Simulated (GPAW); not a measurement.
# NaI: what the settings do to the optical spectrum, part 2 of 2

Settings are changed, step by step, from a base run on NaI.

GPAW 26.7.0; DFT, PBE, plane-wave PAW (GPAW data sets), scalar-relativistic, RPA, optical limit.

So far. Step 6 (Scissors of 1.2 eV): ε∞ goes from 3.04 to 2.78 and the main peak goes from 5.82 to 7.02 eV, at about the same cost with the bands' step included (this step alone took 9.3 s, against 9.1 s).

## (7) Scissors of 1.6 eV (continued)

The runs together. Table of Im ε by photon energy; read off at these points:

| photon energy (eV) | base run | scissors of 1.6 eV |
| --- | --- | --- |
| 0.000 | 0 | 0 |
| 0.250 | 0.00318 | 0.00162 |
| 0.500 | 0.00643 | 0.00327 |
| 0.750 | 0.00983 | 0.00495 |
| 1.000 | 0.0134 | 0.00670 |
| 1.250 | 0.0174 | 0.00853 |
| 1.500 | 0.0218 | 0.0105 |
| 1.750 | 0.0268 | 0.0126 |
| 2.000 | 0.0327 | 0.0148 |
| 2.250 | 0.0399 | 0.0173 |
| 2.500 | 0.0490 | 0.0201 |
| 2.750 | 0.0610 | 0.0233 |
| 3.000 | 0.0786 | 0.0270 |
| 3.250 | 0.109 | 0.0312 |
| 3.500 | 0.193 | 0.0363 |
| 3.750 | 0.307 | 0.0426 |
| 4.000 | 0.560 | 0.0504 |
| 4.250 | 0.823 | 0.0608 |
| 4.500 | 0.804 | 0.0755 |
| 4.750 | 1.09 | 0.0991 |
| 5.000 | 1.67 | 0.151 |
| 5.250 | 1.94 | 0.297 |
| 5.500 | 2.87 | 0.388 |
| 5.750 | 4.86 | 0.843 |
| 5.816 | 5.02 | 0.834 |
| 6.000 | 4.70 | 0.820 |
| 6.250 | 4.56 | 0.983 |
| 6.500 | 4.07 | 1.42 |
| 6.750 | 3.38 | 1.82 |
| 7.000 | 3.02 | 2.60 |
| 7.250 | 2.97 | 4.04 |
| 7.438 | 3.19 | 5.04 |
| 7.500 | 3.19 | 4.94 |
| 7.750 | 3.14 | 4.52 |
| 8.000 | 3.08 | 4.39 |
| 8.250 | 3.50 | 3.60 |
| 8.500 | 3.31 | 3.24 |
| 8.750 | 3.20 | 2.98 |
| 9.000 | 2.68 | 3.17 |
| 9.250 | 2.85 | 3.12 |
| 9.500 | 2.49 | 3.07 |
| 9.750 | 2.00 | 3.35 |
| 10.000 | 1.79 | 3.40 |
| 10.250 | 1.95 | 3.38 |
| 10.500 | 1.87 | 2.96 |
| 10.750 | 1.75 | 2.74 |
| 11.000 | 1.20 | 2.68 |
| 11.250 | 1.04 | 2.25 |
| 11.500 | 1.08 | 1.88 |
| 11.750 | 0.909 | 1.92 |
| 12.000 | 0.762 | 1.96 |
| 12.250 | 0.802 | 1.98 |
| 12.500 | 0.755 | 1.38 |
| 12.750 | 0.741 | 1.14 |
| 13.000 | 0.743 | 1.09 |
| 13.250 | 0.527 | 1.07 |
| 13.500 | 0.433 | 0.777 |
| 13.750 | 0.563 | 0.849 |

ε∞ goes from 3.04 to 2.71 and the main peak goes from 5.82 to 7.42 eV, at about the same cost with the bands' step included (this step alone took 9.4 s, against 9.1 s).

## (8) Scissors of 2 eV

df.py reads:

```python
from gpaw.response.df import DielectricFunction

df = DielectricFunction('full.gpw', frequencies={'type': 'nonlinear', 'domega0': 0.03, 'omega2': 8},
                        ecut=50,
                        eta=0.15,
                        nbands=57,
                        eshift=2.0,
                        txt='df.txt')
for direction in ['x']:
    df.get_dielectric_function(xc='RPA', direction=direction, filename=f'df_{direction}.csv')
```

On the command line:

```bash
OMP_NUM_THREADS=1 python df.py
```

Numbers of over 12 decimals in the logs are rounded to 6 here.

Log:

```text
Using integrator: PointIntegrator
NonLinearFrequencyDescriptor(from 0.000 to 69.002 eV, 504 points)
Nonperiodic BCs:  [False False False]
Using integrator: PointIntegrator
NonLinearFrequencyDescriptor(from 0.000 to 69.002 eV, 504 points)
Nonperiodic BCs:  [False False False]

Calculating chi0 body with:
    Ground state adapter containing:
    Number of spins: 1
    Number of kpoints: 729
    Number of irreducible kpoints: 35
    Number of completely occupied states: 7
    Number of partially occupied states: 7

    Linear response parametrization:
    q_c: [0.0, 0.0, 0.0]
[...]
Calculating chi0 optical extensions with:
    Ground state adapter containing:
    Number of spins: 1
    Number of kpoints: 729
    Number of irreducible kpoints: 35
    Number of completely occupied states: 7
    Number of partially occupied states: 7

    Linear response parametrization:
    Number of frequency points: 504
    Planewave cutoff: 50.0
    Number of bands: 57
    Number of planewaves: 59
    Broadening (eta): 0.15
Integrating chi0 head and wings.

Symmetries of q_c:
    Direct symmetries (Uq -> q): 48
    Indirect symmetries (TUq -> q): 0
In total 48 allowed symmetries.

35 groups of equivalent kpoints. 95.198903% reduction.

Integral kind: spectral function wings
```

Run time: 9.3 s. Hardware: 1 thread of Intel Xeon Platinum 8488C (Sapphire Rapids), shared host; peak memory 0.29 GiB.

Read-outs, printed or worked out from the files:

* electronic dielectric constant ε∞, mean over x, y and z (by symmetry where fewer were run): 2.644
* main peak of Im epsilon, first axis: 7.816 eV

The runs together. Table of Im ε by photon energy; read off at these points:

| photon energy (eV) | base run | scissors of 2 eV |
| --- | --- | --- |
| 0.000 | 0 | 0 |
| 0.250 | 0.00318 | 0.00141 |
| 0.500 | 0.00643 | 0.00283 |
| 0.750 | 0.00983 | 0.00428 |
| 1.000 | 0.0134 | 0.00578 |
| 1.250 | 0.0174 | 0.00735 |
| 1.500 | 0.0218 | 0.00900 |
| 1.750 | 0.0268 | 0.0108 |
| 2.000 | 0.0327 | 0.0127 |
| 2.250 | 0.0399 | 0.0147 |
| 2.500 | 0.0490 | 0.0170 |
| 2.750 | 0.0610 | 0.0196 |
| 3.000 | 0.0786 | 0.0224 |
| 3.250 | 0.109 | 0.0257 |
| 3.500 | 0.193 | 0.0296 |
| 3.750 | 0.307 | 0.0341 |
| 4.000 | 0.560 | 0.0396 |
| 4.250 | 0.823 | 0.0463 |
| 4.500 | 0.804 | 0.0550 |
| 4.750 | 1.09 | 0.0668 |
| 5.000 | 1.67 | 0.0842 |
| 5.250 | 1.94 | 0.115 |
| 5.500 | 2.87 | 0.199 |
| 5.750 | 4.86 | 0.314 |
| 5.816 | 5.02 | 0.325 |
| 6.000 | 4.70 | 0.569 |
| 6.250 | 4.56 | 0.835 |
| 6.500 | 4.07 | 0.812 |
| 6.750 | 3.38 | 1.10 |
| 7.000 | 3.02 | 1.68 |
| 7.250 | 2.97 | 1.97 |
| 7.500 | 3.19 | 2.89 |
| 7.750 | 3.14 | 4.87 |
| 7.788 | 3.15 | 5.05 |
| 8.000 | 3.08 | 4.74 |
| 8.250 | 3.50 | 4.57 |
| 8.500 | 3.31 | 4.11 |
| 8.750 | 3.20 | 3.42 |
| 9.000 | 2.68 | 3.05 |
| 9.250 | 2.85 | 3.00 |
| 9.500 | 2.49 | 3.20 |
| 9.750 | 2.00 | 3.18 |
| 10.000 | 1.79 | 3.12 |
| 10.250 | 1.95 | 3.52 |
| 10.500 | 1.87 | 3.37 |
| 10.750 | 1.75 | 3.26 |
| 11.000 | 1.20 | 2.74 |
| 11.250 | 1.04 | 2.94 |
| 11.500 | 1.08 | 2.55 |
| 11.750 | 0.909 | 2.06 |
| 12.000 | 0.762 | 1.85 |
| 12.250 | 0.802 | 2.01 |
| 12.500 | 0.755 | 1.94 |
| 12.750 | 0.741 | 1.83 |
| 13.000 | 0.743 | 1.24 |
| 13.250 | 0.527 | 1.10 |
| 13.500 | 0.433 | 1.12 |
| 13.750 | 0.563 | 0.952 |

ε∞ goes from 3.04 to 2.64 and the main peak goes from 5.82 to 7.82 eV, at about the same cost with the bands' step included (this step alone took 9.3 s, against 9.1 s).

## (9) Cost and result

Times include the step that made the bands; memory is that of the last step alone.

Times are for 1 thread of Intel Xeon Platinum 8488C (Sapphire Rapids), shared host. The series side by side:

| no. | run | electronic dielectric constant ε∞, mean over x, y and z (by symmetry where fewer were run) | main peak of Im epsilon, first axis (eV) | time | memory (GiB) |
| --- | --- | --- | --- | --- | --- |
| 1 | dielectric function, RPA | 3.045 | 5.817 | 74 s | 0.29 |
| 2 | scissors of 0.4 eV | 2.948 | 6.216 | 74 s | 0.29 |
| 3 | scissors of 0.8 eV | 2.861 | 6.620 | 74 s | 0.29 |
| 4 | scissors of 1.2 eV | 2.781 | 7.018 | 74 s | 0.29 |
| 5 | scissors of 1.6 eV | 2.710 | 7.418 | 74 s | 0.29 |
| 6 | scissors of 2 eV | 2.644 | 7.816 | 74 s | 0.29 |

## (10) Outcome

| Property | Result |
| --- | --- |
| electronic dielectric constant ε∞, mean over x, y and z (by symmetry where fewer were run) (RPA) | 3.04 |
| main peak of Im epsilon, first axis | 5.82 eV |

What this shows: ε∞ moves most in “scissors of 2 eV” (-13 %), “scissors of 1.6 eV” (-11 %) and “scissors of 1.2 eV” (-9 %). On the mesh the gap is 3.66 eV and the least direct gap 3.66 eV. Across the runs of step 9 the electronic dielectric constant ε∞, mean over x, y and z (by symmetry where fewer were run) runs from 2.64 (scissors of 2 eV) to 3.04 (dielectric function, RPA). Excitons and phonon-assisted transitions are missing; PBE gaps are as a rule too small, which pulls the onset down and ε∞ up. Spin-orbit coupling is left out although heavy atoms are present. The sum runs over mesh points, so small or evenly spaced maxima can still be ripples of the mesh.

[Machine, clock and banner lines and Python warnings are left out of the logs.]

[Logs are printed without paths, hosts, clocks, repeated set-up lines and the standing remarks that a program may print on its own settings, such as how far it seeks lower states.]

[Hosts, paths, dates, database ids (printed as entryN), source tags and the programs' standing remarks are cut or masked in the printed files.]
